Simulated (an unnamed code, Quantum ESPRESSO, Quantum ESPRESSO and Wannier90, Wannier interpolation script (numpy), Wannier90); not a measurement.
## Spin Hall response of MgRh

How well does MgRh turn a charge current into a spin current?

Calculated with Quantum ESPRESSO and Wannier90; PBE, plane waves, spinors with spin–orbit coupling; Wannier interpolation.

## (1) The structure

Symmetry: Pm-3m, No. 221, cubic system. Conventional cell: a = 3.099 Å, b = 3.099 Å, c = 3.099 Å, α = 90.00°, β = 90.00°, γ = 90.00°. Mg has 8 Rh at 2.68 Å nearest. Nearest to Rh lie 8 Mg at 2.68 Å. Farther neighbours are not listed.

The cell is taken from the Crystallography Open Database. 

## (2) The state with spin–orbit coupling

A spin Hall current needs spin–orbit coupling here, so the states are spinors from the start. The run fixes the density and the energy scale for the windows of the Wannier step.

The input, scf.in:

```
&control
  calculation = 'scf', prefix = 'w', outdir = './tmp', pseudo_dir = './pseudo'
/
&system
  ibrav = 0, nat = 2, ntyp = 2
  ecutwfc = 75
  occupations = 'smearing', smearing = 'fd', degauss = 0.003675
  nbnd = 45
  noncolin = .true., lspinorb = .true.
/
&electrons
  conv_thr = 1e-09, mixing_beta = 0.4, mixing_mode = 'plain', electron_maxstep = 100
/
CELL_PARAMETERS angstrom
 3.09920000 0.00000000 0.00000000
 0.00000000 3.09920000 0.00000000
 0.00000000 0.00000000 3.09920000
ATOMIC_SPECIES
 Mg 1.0 Mg.upf
 Rh 1.0 Rh.upf
ATOMIC_POSITIONS crystal
 Mg 0.00000000 0.00000000 0.00000000
 Rh 0.50000000 0.50000000 0.50000000
K_POINTS automatic
 7 7 7 0 0 0
```

Run with:

```sh
> OMP_NUM_THREADS=1 mpirun -n 2 pw.x -nk 2 -in scf.in > scf.out
```

Log:

```text
[excerpt: banner, timings and solver notes left out]
Program PWSCF v.7.5 starts
     bravais-lattice index     =            0
     lattice parameter (alat)  =       5.8566  a.u.
     unit-cell volume          =     200.8840 (a.u.)^3
     number of atoms/cell      =            2
     number of atomic types    =            2
     number of electrons       =        27.00
     number of Kohn-Sham states=           45
     kinetic-energy cutoff     =      75.0000  Ry
     charge density cutoff     =     300.0000  Ry
     scf convergence threshold =      1.0E-09
     mixing beta               =       0.4000
     number of iterations used =            8  plain     mixing
     Exchange-correlation= PBE
                           (   1   4   3   4   0   0   0)
     Non magnetic calculation with spin-orbit
     celldm(1)=   5.856639  celldm(2)=   0.000000  celldm(3)=   0.000000
     celldm(4)=   0.000000  celldm(5)=   0.000000  celldm(6)=   0.000000
     crystal axes: (cart. coord. in units of alat)
               a(1) = (   1.000000   0.000000   0.000000 )
               a(2) = (   0.000000   1.000000   0.000000 )
               a(3) = (   0.000000   0.000000   1.000000 )
     reciprocal axes: (cart. coord. in units 2 pi/alat)
               b(1) = (  1.000000  0.000000  0.000000 )
               b(2) = (  0.000000  1.000000  0.000000 )
               b(3) = (  0.000000  0.000000  1.000000 )
     PseudoPot. # 1 for Mg read from file:
     ./pseudo/Mg.upf
     Pseudo is Norm-conserving, Zval = 10.0
     Generated using ONCVPSP code by D. R. Hamann
     PseudoPot. # 2 for Rh read from file:
     ./pseudo/Rh.upf
     Pseudo is Norm-conserving + core correction, Zval = 17.0
     Generated using ONCVPSP code by D. R. Hamann
     atomic species   valence    mass     pseudopotential
     Mg               10.00     1.00000     Mg( 1.00)
     Rh               17.00     1.00000     Rh( 1.00)
     48 Sym. Ops., with inversion, found
   Cartesian axes
     site n.     atom                  positions (alat units)
         1        Mg     tau(   1) = (   0.0000000   0.0000000   0.0000000  )
         2        Rh     tau(   2) = (   0.5000000   0.5000000   0.5000000  )
     number of k points=    20  Fermi-Dirac smearing, width (Ry)=  0.0037
                       cart. coord. in units 2pi/alat
        k(    1) = (   0.0000000   0.0000000   0.0000000), wk =   0.0029155
        k(    2) = (   0.0000000   0.0000000   0.1428571), wk =   0.0174927
[... cut ...]
    33.2433  33.2434  33.8620  33.8691  33.8887
          k = 0.2857 0.2857 0.4286 (  2205 PWs)   bands (ev):
   -63.2555 -63.2555 -60.0221 -60.0221 -33.8991 -33.8991 -30.0241 -30.0241
   -29.9986 -29.9986 -27.0211 -27.0211 -26.7375 -26.7375 -26.7316 -26.7316
    10.6722  10.6722  11.5179  11.5179  11.7214  11.7214  12.9355  12.9355
    13.2617  13.2617  14.9121  14.9121  17.2860  17.2860  21.2991  21.2991
    22.6855  22.6855  23.7389  23.7389  24.3192  24.3192  27.3131  27.3131
    31.0363  31.0363  34.8941  34.8941  36.1802
          k = 0.2857 0.4286 0.4286 (  2222 PWs)   bands (ev):
   -63.2536 -63.2536 -60.0215 -60.0215 -33.9057 -33.9057 -30.0332 -30.0332
   -30.0070 -30.0070 -27.0239 -27.0239 -26.7403 -26.7403 -26.7345 -26.7345
    10.6325  10.6325  11.3706  11.3706  11.5190  11.5190  13.1302  13.1302
    14.3081  14.3081  15.9141  15.9141  17.6063  17.6063  19.5506  19.5506
    21.9721  21.9721  23.6822  23.6822  25.2492  25.2492  25.3919  25.3919
    28.4409  28.4409  36.6952  36.6953  37.9874
          k = 0.4286 0.4286 0.4286 (  2236 PWs)   bands (ev):
   -63.2518 -63.2518 -60.0210 -60.0210 -33.9119 -33.9119 -30.0282 -30.0282
   -30.0274 -30.0274 -27.0281 -27.0281 -26.7412 -26.7412 -26.7410 -26.7410
    10.8337  10.8337  10.9679  10.9679  11.0976  11.0976  14.3587  14.3587
    14.4002  14.4002  17.1349  17.1349  18.7859  18.7859  19.0224  19.0224
    21.6507  21.6507  23.4319  23.4319  23.4740  23.4740  23.8126  23.8126
    25.7693  25.7693  40.2011  40.2028  40.2049
     the Fermi energy is    14.1506 ev
!    total energy              =    -353.40987654 Ry
     estimated scf accuracy    <          9.1E-10 Ry
     smearing contrib. (-TS)   =      -0.00108745 Ry
     internal energy E=F+TS    =    -353.40878909 Ry
     The total energy is F=E-TS. E is the sum of the following terms:
     one-electron contribution =    -147.19537867 Ry
     hartree contribution      =      82.67933806 Ry
     xc contribution           =     -53.88306100 Ry
     ewald contribution        =    -235.00968748 Ry
     convergence has been achieved in   8 iterations
     XML data file, charge density, pseudopotentials, collected wavefunctions
     Called by init_run:
     Called by electrons:
     Called by c_bands:
     Called by *egterg:
     Called by h_psi:
                                        0.00s GPU  (     335 calls)
     General routines
     Parallel routines
=------------------------------------------------------------------------------=
   JOB DONE.
=------------------------------------------------------------------------------=
=------------------------------------------------------------------------------=
   JOB DONE.
=------------------------------------------------------------------------------=
```

Elapsed: 45 s, on 2 MPI ranks of Arm Neoverse N1, shared host; 90 s of CPU time.

Read from the output:

| Item | Value |
| --- | --- |
| Fermi energy | 14.15 eV |

The run, held to time reversal, converged; its Fermi energy lies at 14.15 eV on this program's zero.

## (3) Reference path

A path that lies mostly off the mesh serves as the test of the interpolation.

The input, bands.in:

```
&control
  calculation = 'bands', prefix = 'w', outdir = './tmp', pseudo_dir = './pseudo', verbosity = 'low'
/
&system
  ibrav = 0, nat = 2, ntyp = 2
  ecutwfc = 75
  occupations = 'smearing', smearing = 'fd', degauss = 0.003675
  nbnd = 45
  noncolin = .true., lspinorb = .true.
/
&electrons
  conv_thr = 1e-09, mixing_beta = 0.4, mixing_mode = 'plain', electron_maxstep = 100, diago_full_acc = .true.
/
CELL_PARAMETERS angstrom
 3.09920000 0.00000000 0.00000000
 0.00000000 3.09920000 0.00000000
 0.00000000 0.00000000 3.09920000
ATOMIC_SPECIES
 Mg 1.0 Mg.upf
 Rh 1.0 Rh.upf
ATOMIC_POSITIONS crystal
 Mg 0.00000000 0.00000000 0.00000000
 Rh 0.50000000 0.50000000 0.50000000
K_POINTS crystal_b
6
 0.00000000 0.00000000 0.00000000 10
 0.00000000 0.50000000 0.00000000 10
 0.50000000 0.50000000 0.00000000 10
 0.00000000 0.00000000 0.00000000 10
 0.50000000 0.50000000 0.50000000 10
 0.00000000 0.50000000 0.00000000 10
```

Run with:

```sh
> OMP_NUM_THREADS=1 mpirun -n 2 pw.x -nk 2 -in bands.in > bands.out
```

Log:

```text
[excerpt: banner, timings and solver notes left out]
[banner, memory and clock lines left out]
     bravais-lattice index     =            0
     lattice parameter (alat)  =       5.8566  a.u.
     unit-cell volume          =     200.8840 (a.u.)^3
     number of atoms/cell      =            2
     number of atomic types    =            2
     number of electrons       =        27.00
     number of Kohn-Sham states=           45
     kinetic-energy cutoff     =      75.0000  Ry
     charge density cutoff     =     300.0000  Ry
     Exchange-correlation= PBE
[...]
k = 0.0000 0.5000 0.0000 (  2168 PWs)   bands (ev):
   -63.2618 -63.2618 -60.0239 -60.0239 -33.8755 -33.8755 -30.0136 -30.0136
   -29.9406 -29.9406 -27.0162 -27.0162 -26.7369 -26.7369 -26.7184 -26.7184
     9.8880   9.8880  11.4249  11.4249  11.5776  11.5776  12.6688  12.6688
    12.8232  12.8232  13.9469  13.9469  15.7125  15.7125  23.3596  23.3596
    25.7201  25.7201  25.9884  25.9884  29.0844  29.0844  29.1680  29.1680
    29.2730  29.2730  31.1903  31.1903  33.1724
     XML data file, pseudopotentials, collected wavefunctions
                                        0.00s GPU  (     859 calls)
                                        0.00s GPU  (     859 calls)
```

The job ended after 84 s (2 MPI ranks; 2.8 min of CPU time).

## (4) States on the Wannier mesh

This interface needs every point of a uniform mesh, without symmetry, and many empty states for the outer window.

The input, nscf.in:

```
&control
  calculation = 'nscf', prefix = 'w', outdir = './tmp', pseudo_dir = './pseudo', verbosity = 'low'
/
&system
  ibrav = 0, nat = 2, ntyp = 2
  ecutwfc = 75
  occupations = 'smearing', smearing = 'fd', degauss = 0.003675
  nbnd = 70
  noncolin = .true., lspinorb = .true.
  nosym = .true., noinv = .true.
/
&electrons
  conv_thr = 1e-09, mixing_beta = 0.4, mixing_mode = 'plain', electron_maxstep = 100, diago_full_acc = .true.
/
CELL_PARAMETERS angstrom
 3.09920000 0.00000000 0.00000000
 0.00000000 3.09920000 0.00000000
 0.00000000 0.00000000 3.09920000
ATOMIC_SPECIES
 Mg 1.0 Mg.upf
 Rh 1.0 Rh.upf
ATOMIC_POSITIONS crystal
 Mg 0.00000000 0.00000000 0.00000000
 Rh 0.50000000 0.50000000 0.50000000
K_POINTS crystal
125
 0.0000000000 0.0000000000 0.0000000000 0.00800000
 0.0000000000 0.0000000000 0.2000000000 0.00800000
 0.0000000000 0.0000000000 0.4000000000 0.00800000
 ... (the rest of the uniform mesh)
```

Run with:

```sh
> OMP_NUM_THREADS=1 mpirun -n 2 pw.x -nk 2 -in nscf.in > nscf.out
```

Log:

```text
[excerpt: banner, timings and solver notes left out]
[banner, memory and clock lines left out]
     bravais-lattice index     =            0
     lattice parameter (alat)  =       5.8566  a.u.
     unit-cell volume          =     200.8840 (a.u.)^3
     number of atoms/cell      =            2
     number of atomic types    =            2
     number of electrons       =        27.00
     number of Kohn-Sham states=           70
     kinetic-energy cutoff     =      75.0000  Ry
     charge density cutoff     =     300.0000  Ry
[...]
Dense  grid:    17557 G-vectors     FFT dimensions: (  36,  36,  36)
     The potential is recalculated from file :
     ./tmp/w.save/charge-density
     Starting wfcs are   30 randomized atomic wfcs +   40 random wfcs
     Band Structure Calculation
     End of band structure calculation
     Number of k-points >= 100: set verbosity='high' to print the bands.
     the Fermi energy is    13.9628 ev
     (compare with:    14.1506 eV, computed in scf)
     XML data file, pseudopotentials, collected wavefunctions
                                        0.00s GPU  (    2187 calls)
                                        0.00s GPU  (    2187 calls)
```

It took 7.2 min on 2 MPI ranks; 14 min of CPU time.

## (5) Overlaps, projections and spin matrices

Overlaps between neighbouring points give spreads and the position operator; the spin matrices serve the spin current.

The input, pw2wan.in:

```
&inputpp
  outdir = './tmp', prefix = 'w', seedname = 'w'
  write_mmn = .true., write_amn = .true., write_spn = .true., spn_formatted = .true.
/
```

Run with:

```sh
> OMP_NUM_THREADS=1 mpirun -n 2 pw2wannier90.x -in pw2wan.in > pw2wannier90.out
```

Log:

```text
[excerpt: banner, timings and solver notes left out]
[banner, memory and clock lines left out]
     Reading nscf_save data
     ./tmp/w.save/
     IMPORTANT: XC functional enforced from input :
     Exchange-correlation= PBE
                           (   1   4   3   4   0   0   0)
     Any further DFT definition will be discarded
     Please, verify this is what you really want
     Reading collected, re-writing distributed wavefunctions
      Spin CASE ( non-collinear )
  Wannier mode is: standalone
  -----------------
  *** Reading nnkp
  -----------------
[...]
0.000000    0.000000    0.000000  1  1  1    1.000000
[... cut ...]
  *** Compute  A projections
  Number of local k points =      125
  AMN calculated
  ---------------
  *** Compute  M
  ---------------
  Number of local k points =      125
  MMN calculated
  ------------------
  *** Compute  Spin
  ------------------
  Number of local k points =      125
  SPIN calculated
  *** Orbital terms are not computed
  *** SHC terms are not computed
  ----------------
  *** Write bands
  ----------------
  *** Plot info is not printed
  *** Parity info is not printed
  ------------
  *** Stop pp
  ------------
     Internal routines:
     Internal routines:
```

Elapsed: 81 s, on 2 MPI ranks.

## (6) Wannier90

Wannier90 first disentangles the subspace, then fixes the gauge.

The input, w.win:

```
num_wann = 26
num_bands = 54
exclude_bands = 1-16
dis_win_max = 49.46
dis_froz_max = 17.15
dis_num_iter = 200
dis_conv_tol = 1e-7
dis_mix_ratio = 0.8
num_iter = 200
conv_tol = 1e-6
conv_window = 4
num_print_cycles = 50
guiding_centres = true
spinors = true
spn_formatted = true
write_u_matrices = true
begin projections
f=0.000000,0.000000,0.000000:s;p
f=0.500000,0.500000,0.500000:s;p;d
end projections
begin unit_cell_cart
ang
 3.09920000 0.00000000 0.00000000
 0.00000000 3.09920000 0.00000000
 0.00000000 0.00000000 3.09920000
end unit_cell_cart
begin atoms_frac
Mg 0.00000000 0.00000000 0.00000000
Rh 0.50000000 0.50000000 0.50000000
end atoms_frac
mp_grid = 5 5 5
begin kpoints
 0.0000000000 0.0000000000 0.0000000000
 0.0000000000 0.0000000000 0.2000000000
 0.0000000000 0.0000000000 0.4000000000
 ... (the rest of the uniform mesh)
end kpoints
```

Run with:

```sh
> OMP_NUM_THREADS=1 mpirun -n 2 wannier90.x w > wannier90.out
```

Log:

```text
[excerpt: banners, tables of k-points and intermediate centres left out]
                                    SYSTEM
                                    ------
                              Lattice Vectors (Ang)
                    a_1     3.099200   0.000000   0.000000
                    a_2     0.000000   3.099200   0.000000
                    a_3     0.000000   0.000000   3.099200
                   Unit Cell Volume:      29.76794  (Ang^3)
                        Reciprocal-Space Vectors (Ang^-1)
                    b_1     2.027357   0.000000   0.000000
                    b_2     0.000000   2.027357   0.000000
                    b_3     0.000000   0.000000   2.027357
 *----------------------------------------------------------------------------*
 |   Site       Fractional Coordinate          Cartesian Coordinate (Ang)     |
 +----------------------------------------------------------------------------+
 | mg   1   0.00000   0.00000   0.00000   |    0.00000   0.00000   0.00000    |
 | rh   1   0.50000   0.50000   0.50000   |    1.54960   1.54960   1.54960    |
 *----------------------------------------------------------------------------*
                                ------------
                                K-POINT GRID
                                ------------
             Grid size =  5 x  5 x  5      Total points =  125
 *---------------------------------- MAIN ------------------------------------*
 |  Number of Wannier Functions               :                26             |
 |  Number of Objective Wannier Functions     :                26             |
 |  Number of input Bloch states              :                54             |
[... cut ...]
[... further iterations ...]
 Initial State
[... further iterations ...]
    100    -0.445E-01     0.1639067997       31.7186842993      13.48  <-- CONV
    150    -0.298E-02     0.0443766914       30.9671871201      16.91  <-- CONV
    200    -0.124E-03     0.0081124982       30.9209871600      20.36  <-- CONV
 Final State
  WF centre and spread    1  (  0.248938,  0.488334,  0.257800 )     1.44491457
  WF centre and spread    2  ( -0.227193,  0.308020,  0.469458 )     1.44490575
  WF centre and spread    3  (  0.104574,  0.010412, -0.594505 )     1.45296847
  WF centre and spread    4  ( -0.200899,  0.227070, -0.523481 )     1.44682083
  WF centre and spread    5  ( -0.597157,  0.008808,  0.087603 )     1.45332353
  WF centre and spread    6  (  0.602178,  0.034150,  0.010986 )     1.45394097
  WF centre and spread    7  (  0.229144, -0.508620,  0.235017 )     1.44547344
  WF centre and spread    8  ( -0.158683, -0.581404,  0.040193 )     1.45153841
  WF centre and spread    9  (  1.546671,  2.293165,  1.544500 )     1.20696190
  WF centre and spread   10  (  2.296764,  1.531244,  1.560895 )     1.21429598
  WF centre and spread   11  (  1.551641,  1.543356,  0.804520 )     1.21188553
  WF centre and spread   12  (  1.538885,  1.560270,  2.293086 )     1.20645286
  WF centre and spread   13  (  0.804477,  1.545664,  1.548289 )     1.21199598
  WF centre and spread   14  (  1.551163,  2.293306,  1.540323 )     1.20343854
  WF centre and spread   15  (  1.554459,  0.806110,  1.556550 )     1.20731892
  WF centre and spread   16  (  1.529384,  0.806961,  1.553798 )     1.21020636
  WF centre and spread   17  (  1.547993,  1.555352,  2.291920 )     1.20217773
  WF centre and spread   18  (  1.560220,  1.543856,  0.806155 )     1.20801902
  WF centre and spread   19  (  1.549475,  1.549597,  1.549297 )     0.80680542
  WF centre and spread   20  (  1.549676,  1.549537,  1.548350 )     0.80687189
  WF centre and spread   21  (  1.549565,  1.549888,  1.548540 )     0.80683841
  WF centre and spread   22  (  1.549842,  1.546666,  1.553651 )     0.80700711
  WF centre and spread   23  (  2.291946,  1.553429,  1.551596 )     1.20201617
  WF centre and spread   24  (  0.810431,  1.556652,  1.540818 )     1.19995349
  WF centre and spread   25  (  1.548497,  1.549640,  1.549571 )     0.80684445
  WF centre and spread   26  (  1.562006,  1.556762,  1.548828 )     0.80801144
  Sum of centres and spreads ( 27.893998, 27.878224, 27.873757 )    30.92098716
         Spreads (Ang^2)       Omega I      =    24.205658988
        ================       Omega D      =     0.012645374
                               Omega OD     =     6.702682798
    Final Spread (Ang^2)       Omega Total  =    30.920987160
 Writing checkpoint file w.chk... done
 *---------------------------------------------------------------------------*
 |                               PLOTTING                                    |
 *---------------------------------------------------------------------------*
 *===========================================================================*
 *===========================================================================*
 All done: wannier90 exiting
```

This step gave:

```yaml
gauge_invariant_spread: 24.21 Å²
diagonal_spread: 0.01265 Å²
off_diagonal_spread: 6.703 Å²
total_spread: 30.92 Å²
```

(Continued in part 2 of 3.)

[Logs and program files are shortened in this print: banners, set-up blocks, solver, clock and traceback lines can be left out without a mark of their own.]

[Logs are printed without paths, hosts, clocks, repeated set-up lines and the standing remarks that a program may print on its own settings, such as how far it seeks lower states.]

[Hosts, paths, dates, database ids (printed as entryN), source tags and the programs' standing remarks are cut or masked in the printed files.]

[Where a cell is said to come from a database of computed structures, the database is the Materials Project.]

[Lattice constants of own cells that a recipe calls measured were typed without a cited source.]
